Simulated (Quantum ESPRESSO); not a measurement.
# EuHfO3: parallel moments in the primitive cell

Aim: the moments that EuHfO3 holds when they start parallel.

Method: PBE with U = 6 eV on Eu f (atomic projectors); plane waves with SSSP 1.3 efficiency PBE potentials, no spin-orbit coupling, in Quantum ESPRESSO 7.5.

## (1) Set-up

The structure is cubic, space group Pm-3m (No. 221). The conventional cell has a = 4.098 Å, b = 4.098 Å, c = 4.098 Å, α = 90.00°, β = 90.00°, γ = 90.00°. Eu has 12 O at 2.90 Å nearest. Hf has 6 O at 2.05 Å nearest. O has 2 Hf at 2.05 Å and 4 Eu at 2.90 Å nearest. Farther neighbours and most contacts between anions are not listed.

As a file:

```cif
data_structure
_symmetry_space_group_name_H-M 'P 1'
_symmetry_Int_Tables_number 1
_cell_length_a 4.0977
_cell_length_b 4.0977
_cell_length_c 4.0977
_cell_angle_alpha 90.000
_cell_angle_beta 90.000
_cell_angle_gamma 90.000
_cell_volume 68.80
loop_
_atom_site_label
_atom_site_type_symbol
_atom_site_fract_x
_atom_site_fract_y
_atom_site_fract_z
_atom_site_occupancy
Eu1 Eu 0.50000 0.50000 0.50000 1
Hf2 Hf 0.00000 0.00000 0.00000 1
O3 O 0.50000 0.00000 0.00000 1
O4 O 0.00000 0.50000 0.00000 1
O5 O 0.00000 0.00000 0.50000 1
```

The cell comes from Materials Project 2023-11-01, a database of computed structures, and need not be the stable phase.

## (2) Run 1 (ferro +)

The signs are those of the starting moments on the seeded atoms, the atoms that are given a moment.

Contents of pw.in:

```
&CONTROL
  calculation = 'scf'
  prefix = 'pwscf'
  outdir = './tmp'
  pseudo_dir = './pseudo'
  disk_io = 'nowf'
/
&SYSTEM
  ibrav = 0
  nat = 5
  ntyp = 3
  ecutwfc = 60
  ecutrho = 440
  nbnd = 36
  occupations = 'smearing'
  smearing = 'fd'
  degauss = 0.00367493
  nspin = 2
  starting_magnetization(1) = 0.4118
  starting_magnetization(2) = 0
  starting_magnetization(3) = 0
/
&ELECTRONS
  conv_thr = 1d-08
  electron_maxstep = 150
  mixing_beta = 0.3
/
ATOMIC_SPECIES
Eu    151.9640 Eu.paw.z_17.atompaw.wentzcovitch.v1.2.upf
Hf    178.4900 Hf-sp.oncvpsp.upf
O      15.9990 O.pbe-n-kjpaw_psl.0.1.UPF
CELL_PARAMETERS angstrom
   4.0976867235    0.0000000000    0.0000000000
   0.0000000000    4.0976867235    0.0000000000
   0.0000000000    0.0000000000    4.0976867235
ATOMIC_POSITIONS crystal
Eu      0.5000000000    0.5000000000    0.5000000000
Hf      0.0000000000    0.0000000000    0.0000000000
O       0.5000000000    0.0000000000    0.0000000000
O       0.0000000000    0.5000000000    0.0000000000
O       0.0000000000    0.0000000000    0.5000000000
K_POINTS automatic
6 6 6 0 0 0
HUBBARD {atomic}
U Eu-4f 6.0000
```

On the command line:

```
OMP_NUM_THREADS=1 mpirun -n 2 pw.x -nk 2 -in pw.in > pw.out
```

The program printed:

```text
Program PWSCF v.7.5 starts

     file Eu.paw.z_17.atompaw.wentzcovitch.v1.2.upf: wavefunction(s)  6S 0P 5D 0D 4F 0F renormalized
     file O.pbe-n-kjpaw_psl.0.1.UPF: wavefunction(s)  2P renormalized
     Message from routine setup:
     using ibrav=0 with symmetry is DISCOURAGED, use correct ibrav instead

     K-points division:     npool     =       2
     Subspace diagonalization in iterative solution of the eigenvalue problem:

     G-vector sticks info
     --------------------
     sticks:   dense  smooth     PW     G-vecs:    dense   smooth      PW
     Sum        2093    1137    341                72455    29039    4729

     Using Slab Decomposition

     bravais-lattice index     =            0
     lattice parameter (alat)  =       7.7435  a.u.
     unit-cell volume          =     464.3152 (a.u.)^3
     number of atoms/cell      =            5
     number of atomic types    =            3
     number of electrons       =        47.00
     number of Kohn-Sham states=           36
     kinetic-energy cutoff     =      60.0000  Ry
     charge density cutoff     =     440.0000  Ry
     scf convergence threshold =      1.0E-08
     mixing beta               =       0.3000
     number of iterations used =            8  plain     mixing
     Exchange-correlation= SLA  PW   PBX  PBC
                           (   1   4   3   4   0   0   0)
     Hubbard projectors: atomic
     Hubbard parameters of DFT+U (Dudarev formulation) in eV:
     U(Eu-4f) =  6.0000

     Internal variables: lda_plus_u =T, lda_plus_u_kind = 0

     Internal variables: orbital_resolved =F, hub_pot_fix =F, apply_U = F

     celldm(1)=   7.743506  celldm(2)=   0.000000  celldm(3)=   0.000000
     celldm(4)=   0.000000  celldm(5)=   0.000000  celldm(6)=   0.000000

     crystal axes: (cart. coord. in units of alat)
               a(1) = (   1.000000   0.000000   0.000000 )
               a(2) = (   0.000000   1.000000   0.000000 )
               a(3) = (   0.000000   0.000000   1.000000 )

     reciprocal axes: (cart. coord. in units 2 pi/alat)
               b(1) = (  1.000000  0.000000  0.000000 )
               b(2) = (  0.000000  1.000000  0.000000 )
               b(3) = (  0.000000  0.000000  1.000000 )

     PseudoPot. # 1 for Eu read from file:
     Eu.paw.z_17.atompaw.wentzcovitch.v1.2.upf
     Pseudo is Projector augmented-wave + core cor, Zval = 17.0
     Generated using ATOMPAW code
     Shape of augmentation charge: BESSEL
     Using radial grid of 1109 points,  8 beta functions with:
                l(1) =   0
                l(2) =   0
                l(3) =   1
                l(4) =   1
                l(5) =   2
                l(6) =   2
                l(7) =   3
                l(8) =   3
     Q(r) pseudized with 0 coefficients

     PseudoPot. # 2 for Hf read from file:
     Hf-sp.oncvpsp.upf
     Pseudo is Norm-conserving + core correction, Zval = 12.0
     Generated using ONCVPSP code by D. R. Hamann
     Using radial grid of 1656 points,  8 beta functions with:
                l(1) =   0
                l(2) =   0
                l(3) =   1
                l(4) =   1
                l(5) =   2
                l(6) =   2
                l(7) =   3
                l(8) =   3

     PseudoPot. # 3 for O  read from file:
     O.pbe-n-kjpaw_psl.0.1.UPF
     Pseudo is Projector augmented-wave + core cor, Zval =  6.0
     Generated using "atomic" code by A. Dal Corso  v.5.0.99 svn rev. 10869
     Shape of augmentation charge: BESSEL
     Using radial grid of 1095 points,  4 beta functions with:
                l(1) =   0
                l(2) =   0
                l(3) =   1
                l(4) =   1
     Q(r) pseudized with 0 coefficients

     atomic species   valence    mass     pseudopotential
     Eu               17.00   151.96400     Eu( 1.00)
     Hf               12.00   178.49000     Hf( 1.00)
     O                 6.00    15.99900     O ( 1.00)

     Starting magnetic structure
     atomic species   magnetization
     Eu              0.412
     Hf              0.000
     O               0.000

     48 Sym. Ops., with inversion, found

   Cartesian axes

     site n.     atom                  positions (alat units)
         1        Eu     tau(   1) = (   0.5000000   0.5000000   0.5000000  )
         2        Hf     tau(   2) = (   0.0000000   0.0000000   0.0000000  )
         3        O      tau(   3) = (   0.5000000   0.0000000   0.0000000  )
         4        O      tau(   4) = (   0.0000000   0.5000000   0.0000000  )
         5        O      tau(   5) = (   0.0000000   0.0000000   0.5000000  )

     number of k points=    20  Fermi-Dirac smearing, width (Ry)=  0.0037
                       cart. coord. in units 2pi/alat
        k(    1) = (   0.0000000   0.0000000   0.0000000), wk =   0.0046296
        k(    2) = (   0.0000000   0.0000000   0.1666667), wk =   0.0277778
        k(    3) = (   0.0000000   0.0000000   0.3333333), wk =   0.0277778
        k(    4) = (   0.0000000   0.0000000  -0.5000000), wk =   0.0138889
        k(    5) = (   0.0000000   0.1666667   0.1666667), wk =   0.0555556
        [... 15 further k-points ...]

     Dense  grid:    72455 G-vectors     FFT dimensions: (  54,  54,  54)

     Smooth grid:    29039 G-vectors     FFT dimensions: (  40,  40,  40)

     Generating pointlists ...
     new r_m :   0.2917 (alat units)  2.2586 (a.u.) for type    1
     new r_m :   0.2063 (alat units)  1.5971 (a.u.) for type    2
     new r_m :   0.2063 (alat units)  1.5971 (a.u.) for type    3

     Initial potential from superposition of free atoms

     starting charge      46.9934, renormalised to      47.0000

     STARTING HUBBARD OCCUPATIONS:

     =================== HUBBARD OCCUPATIONS ===================
     ------------------------ ATOM    1 ------------------------
     Tr[ns(  1)] (up, down, total) =   6.00000  0.00000  6.00000
     Atomic magnetic moment for atom   1 =   6.00000
     [... lines left out ...]
     Number of occupied Hubbard levels =    6.0000

     Atomic wfc used for Hubbard projectors are NOT orthogonalized

     Starting wfcs are   54 randomized atomic wfcs
     Checking if some PAW data can be deallocated...

     Self-consistent Calculation

     iteration #  1     ecut=    60.00 Ry     beta= 0.30
     Davidson diagonalization with overlap
     ethr =  1.00E-02,  avg # of iterations =  2.0

     =================== HUBBARD OCCUPATIONS ===================
     ------------------------ ATOM    1 ------------------------
     Tr[ns(  1)] (up, down, total) =   7.00099  0.01289  7.01388
     Atomic magnetic moment for atom   1 =   6.98809
     [... lines left out ...]
     Number of occupied Hubbard levels =    7.0139

     total energy              =    -880.73152561 Ry
     estimated scf accuracy    <       1.75243663 Ry

     total magnetization       =     7.00 Bohr mag/cell
     absolute magnetization    =     7.18 Bohr mag/cell

     iteration #  2     ecut=    60.00 Ry     beta= 0.30
     Davidson diagonalization with overlap
     ethr =  3.73E-03,  avg # of iterations =  2.0

     total energy              =    -881.03798961 Ry
     estimated scf accuracy    <       0.16532216 Ry

     total magnetization       =     7.00 Bohr mag/cell
     absolute magnetization    =     7.23 Bohr mag/cell

     iteration #  3     ecut=    60.00 Ry     beta= 0.30
     Davidson diagonalization with overlap
     ethr =  3.52E-04,  avg # of iterations =  4.0

     total energy              =    -881.09445153 Ry
     estimated scf accuracy    <       0.05562126 Ry

     total magnetization       =     7.00 Bohr mag/cell
     absolute magnetization    =     7.19 Bohr mag/cell

     [... further iterations left out ...]

     iteration # 10     ecut=    60.00 Ry     beta= 0.30
     Davidson diagonalization with overlap
     ethr =  4.56E-09,  avg # of iterations =  2.4

     total energy              =    -881.10816145 Ry
     estimated scf accuracy    <       0.00000024 Ry

     total magnetization       =     7.00 Bohr mag/cell
     absolute magnetization    =     7.10 Bohr mag/cell

     iteration # 11     ecut=    60.00 Ry     beta= 0.30
     Davidson diagonalization with overlap
     ethr =  5.02E-10,  avg # of iterations =  3.2

     total energy              =    -881.10816150 Ry
     estimated scf accuracy    <       0.00000004 Ry

     total magnetization       =     7.00 Bohr mag/cell
     absolute magnetization    =     7.10 Bohr mag/cell

     iteration # 12     ecut=    60.00 Ry     beta= 0.30
     Davidson diagonalization with overlap
     ethr =  9.06E-11,  avg # of iterations =  2.9

     total energy              =    -881.10816149 Ry
     estimated scf accuracy    <       0.00000002 Ry

     total magnetization       =     7.00 Bohr mag/cell
     absolute magnetization    =     7.10 Bohr mag/cell

     iteration # 13     ecut=    60.00 Ry     beta= 0.30
     Davidson diagonalization with overlap
     ethr =  3.43E-11,  avg # of iterations =  2.8

     Magnetic moment per site  (integrated on atomic sphere of radius R)
     atom   1 (R=0.292)  charge= 14.5045  magn=  6.8659
     atom   2 (R=0.206)  charge=  7.5181  magn=  0.0030
     atom   3 (R=0.206)  charge=  5.6626  magn= -0.0168
     atom   4 (R=0.206)  charge=  5.6626  magn= -0.0168
     atom   5 (R=0.206)  charge=  5.6626  magn= -0.0168

     End of self-consistent calculation

     =================== HUBBARD OCCUPATIONS ===================
     ------------------------ ATOM    1 ------------------------
     Tr[ns(  1)] (up, down, total) =   6.96007  0.01629  6.97636
     Atomic magnetic moment for atom   1 =   6.94378
     [... lines left out ...]
     Number of occupied Hubbard levels =    6.9764

     [... lines left out ...]
     the Fermi energy is    13.5119 ev

!    total energy              =    -881.10816150 Ry
     estimated scf accuracy    <          7.0E-10 Ry
     smearing contrib. (-TS)   =      -0.00000000 Ry
     internal energy E=F+TS    =    -881.10816150 Ry

     The total energy is F=E-TS. E is the sum of the following terms:
     one-electron contribution =     -98.52085425 Ry
     hartree contribution      =      83.36872890 Ry
     xc contribution           =     -72.68388348 Ry
     ewald contribution        =    -308.12121838 Ry
     Hubbard energy            =       0.01232345 Ry
     one-center paw contrib.   =    -485.16325773 Ry

     total magnetization       =     7.00 Bohr mag/cell
     absolute magnetization    =     7.10 Bohr mag/cell

     convergence has been achieved in  13 iterations

=------------------------------------------------------------------------------=
   JOB DONE.
=------------------------------------------------------------------------------=
```

Elapsed: 80 s, on 2 MPI ranks of Arm Neoverse V2, shared host; peak memory 0.97 GiB.

Spin moment in the atom's sphere by atom:

| atom | spin moment in the atom's sphere (μB) |
| --- | --- |
| Eu1 | 6.87 |
| Hf2 | 0.00 |
| O3 | -0.02 |
| O4 | -0.02 |
| O5 | -0.02 |

This step gave:

- smearing term TS: 4.97e-11 eV
- magnetization: 7 μB
- absolute magnetization: 7.102 μB
- final state: ferromagnetic

Spin density in the ac plane at fractional y = 0.000, with atoms of Hf and O within 0.2 Å of it.

Ten even steps from '0' (-2.32 × 1e-2 e/Å³) to '9' (0.39 × 1e-2 e/Å³), each cell a mean:
```
88888720588888
88888743688888
88888877888888
88888888888888
88889999998888
75789999998865
20689999998730
42689999998742
87789999998877
88888999998888
88888888888888
88888766788888
88888720588888
88888842788888
```
Columns run along a (4.1 Å), rows up along c (4.1 Å). Atoms in or near the plane, at fractional coordinates: Hf at (0.00, 0.00), O at (0.50, 0.00), O at (0.00, 0.50).

Valence density in the ac plane at fractional y = 0.000, with atoms of Hf and O within 0.2 Å of it. It is the smooth field of the valence electrons, not physical close to the nuclei.

Ten even steps from '_' (0.0 e/Å³) to '@' (6.3 e/Å³), each cell a mean:
```
==**--....==%%@@**::..::++++
**==..____..--==::..__..--++
::..________....________..::
..________________________..
::..____________________..::
##==..__________________::**
@@##::________________..==@@
@@**::________________..--%%
==::..__________________..==
....______________________..
..________________________..
==::..____..::::..______..--
****::__..::**##==..__..==**
::**==....==@@@@##::..::**==
```
Columns run along a (4.1 Å), rows up along c (4.1 Å). Atoms in or near the plane, at fractional coordinates: Hf at (0.00, 0.00), O at (0.50, 0.00), O at (0.00, 0.50).

## (3) Run 2, typed as no spin polarisation

Edit pw.in of step 2 so:

```diff
@@ -13,3 +13,3 @@
   ecutrho = 440
-  nbnd = 36
+  nbnd = 33
   occupations = 'smearing'
@@ -17,6 +17,2 @@
   degauss = 0.00367493
-  nspin = 2
-  starting_magnetization(1) = 0.4118
-  starting_magnetization(2) = 0
-  starting_magnetization(3) = 0
 /
```

The program printed:

```text
[banner, memory and clock lines left out]
Program PWSCF v.7.5 starts

     file Eu.paw.z_17.atompaw.wentzcovitch.v1.2.upf: wavefunction(s)  6S 0P 5D 0D 4F 0F renormalized
     file O.pbe-n-kjpaw_psl.0.1.UPF: wavefunction(s)  2P renormalized
     Message from routine setup:
     using ibrav=0 with symmetry is DISCOURAGED, use correct ibrav instead

     bravais-lattice index     =            0
     lattice parameter (alat)  =       7.7435  a.u.
     unit-cell volume          =     464.3152 (a.u.)^3
     number of atoms/cell      =            5
     number of atomic types    =            3
     number of electrons       =        47.00
     number of Kohn-Sham states=           33
     kinetic-energy cutoff     =      60.0000  Ry
     charge density cutoff     =     440.0000  Ry
     scf convergence threshold =      1.0E-08
     mixing beta               =       0.3000
     number of iterations used =            8  plain     mixing
     Exchange-correlation= SLA  PW   PBX  PBC
                           (   1   4   3   4   0   0   0)
     Hubbard projectors: atomic
     Hubbard parameters of DFT+U (Dudarev formulation) in eV:
     U(Eu-4f) =  6.0000

     Internal variables: lda_plus_u =T, lda_plus_u_kind = 0

     Internal variables: orbital_resolved =F, hub_pot_fix =F, apply_U = F

     celldm(1)=   7.743506  celldm(2)=   0.000000  celldm(3)=   0.000000
     celldm(4)=   0.000000  celldm(5)=   0.000000  celldm(6)=   0.000000

     crystal axes: (cart. coord. in units of alat)
               a(1) = (   1.000000   0.000000   0.000000 )
               a(2) = (   0.000000   1.000000   0.000000 )
               a(3) = (   0.000000   0.000000   1.000000 )

     reciprocal axes: (cart. coord. in units 2 pi/alat)
               b(1) = (  1.000000  0.000000  0.000000 )
               b(2) = (  0.000000  1.000000  0.000000 )
               b(3) = (  0.000000  0.000000  1.000000 )

     PseudoPot. # 1 for Eu read from file:
     Eu.paw.z_17.atompaw.wentzcovitch.v1.2.upf
     Pseudo is Projector augmented-wave + core cor, Zval = 17.0

     PseudoPot. # 2 for Hf read from file:
     Hf-sp.oncvpsp.upf
     Pseudo is Norm-conserving + core correction, Zval = 12.0

     PseudoPot. # 3 for O  read from file:
     O.pbe-n-kjpaw_psl.0.1.UPF
     Pseudo is Projector augmented-wave + core cor, Zval =  6.0

     atomic species   valence    mass     pseudopotential
     Eu               17.00   151.96400     Eu( 1.00)
     Hf               12.00   178.49000     Hf( 1.00)
     O                 6.00    15.99900     O ( 1.00)

     48 Sym. Ops., with inversion, found

   Cartesian axes

     site n.     atom                  positions (alat units)
         1        Eu     tau(   1) = (   0.5000000   0.5000000   0.5000000  )
         2        Hf     tau(   2) = (   0.0000000   0.0000000   0.0000000  )
         3        O      tau(   3) = (   0.5000000   0.0000000   0.0000000  )
         4        O      tau(   4) = (   0.0000000   0.5000000   0.0000000  )
         5        O      tau(   5) = (   0.0000000   0.0000000   0.5000000  )

     number of k points=    20  Fermi-Dirac smearing, width (Ry)=  0.0037
                       cart. coord. in units 2pi/alat
        k(    1) = (   0.0000000   0.0000000   0.0000000), wk =   0.0092593
        k(    2) = (   0.0000000   0.0000000   0.1666667), wk =   0.0555556
        k(    3) = (   0.0000000   0.0000000   0.3333333), wk =   0.0555556
        k(    4) = (   0.0000000   0.0000000  -0.5000000), wk =   0.0277778
        k(    5) = (   0.0000000   0.1666667   0.1666667), wk =   0.1111111
        [... 15 further k-points ...]

     Dense  grid:    72455 G-vectors     FFT dimensions: (  54,  54,  54)

     Smooth grid:    29039 G-vectors     FFT dimensions: (  40,  40,  40)

     Initial potential from superposition of free atoms

     starting charge      46.9934, renormalised to      47.0000

     STARTING HUBBARD OCCUPATIONS:

     =================== HUBBARD OCCUPATIONS ===================
     ------------------------ ATOM    1 ------------------------
     Tr[ns(  1)] =   6.00000
     [... lines left out ...]
     Number of occupied Hubbard levels =    6.0000

     Atomic wfc used for Hubbard projectors are NOT orthogonalized

     Starting wfcs are   54 randomized atomic wfcs
     Checking if some PAW data can be deallocated...

     Self-consistent Calculation

     iteration #  1     ecut=    60.00 Ry     beta= 0.30
     Davidson diagonalization with overlap
     ethr =  1.00E-02,  avg # of iterations =  2.0

     =================== HUBBARD OCCUPATIONS ===================
     ------------------------ ATOM    1 ------------------------
     Tr[ns(  1)] =   7.02745
     [... lines left out ...]
     Number of occupied Hubbard levels =    7.0275

     total energy              =    -879.51049571 Ry
     estimated scf accuracy    <       1.50720374 Ry

     iteration #  2     ecut=    60.00 Ry     beta= 0.30
     Davidson diagonalization with overlap
     ethr =  3.21E-03,  avg # of iterations =  2.0

     total energy              =    -880.11963927 Ry
     estimated scf accuracy    <       0.41719190 Ry

     [... further iterations left out ...]

     iteration # 12     ecut=    60.00 Ry     beta= 0.30
     Davidson diagonalization with overlap
     ethr =  2.65E-10,  avg # of iterations =  5.5

     total energy              =    -880.37620220 Ry
     estimated scf accuracy    <       0.00000008 Ry

     iteration # 13     ecut=    60.00 Ry     beta= 0.30
     Davidson diagonalization with overlap
     ethr =  1.60E-10,  avg # of iterations =  2.8

     End of self-consistent calculation

     =================== HUBBARD OCCUPATIONS ===================
     ------------------------ ATOM    1 ------------------------
     Tr[ns(  1)] =   6.93889
     [... lines left out ...]
     Number of occupied Hubbard levels =    6.9389
     [... lines left out ...]
     the Fermi energy is    13.8880 ev

!    total energy              =    -880.37620222 Ry
     estimated scf accuracy    <          8.1E-09 Ry
     smearing contrib. (-TS)   =      -0.00869121 Ry
     internal energy E=F+TS    =    -880.36751101 Ry

     The total energy is F=E-TS. E is the sum of the following terms:
     one-electron contribution =     -97.87410723 Ry
     hartree contribution      =      82.91564224 Ry
     xc contribution           =     -71.56671407 Ry
     ewald contribution        =    -308.12121838 Ry
     Hubbard energy            =       0.20450212 Ry
     one-center paw contrib.   =    -485.92561569 Ry

     convergence has been achieved in  13 iterations
```

Wall time 42 s (2 MPI ranks); peak memory 0.85 GiB; 83 s of CPU time.

Numbers from this step:

* smearing term TS: 0.1182 eV
* final state: non-magnetic (no spin polarisation)

(Part 1 of 2 ends here.)

[Logs and program files are shortened in this print: banners, set-up blocks, solver, clock and traceback lines can be left out without a mark of their own.]

[Logs are printed without paths, hosts, clocks, repeated set-up lines and the standing remarks that a program may print on its own settings, such as how far it seeks lower states.]

[Hosts, paths, dates, database ids (printed as entryN), source tags and the programs' standing remarks are cut or masked in the printed files.]

[Where a cell is said to come from a database of computed structures, the database is the Materials Project.]
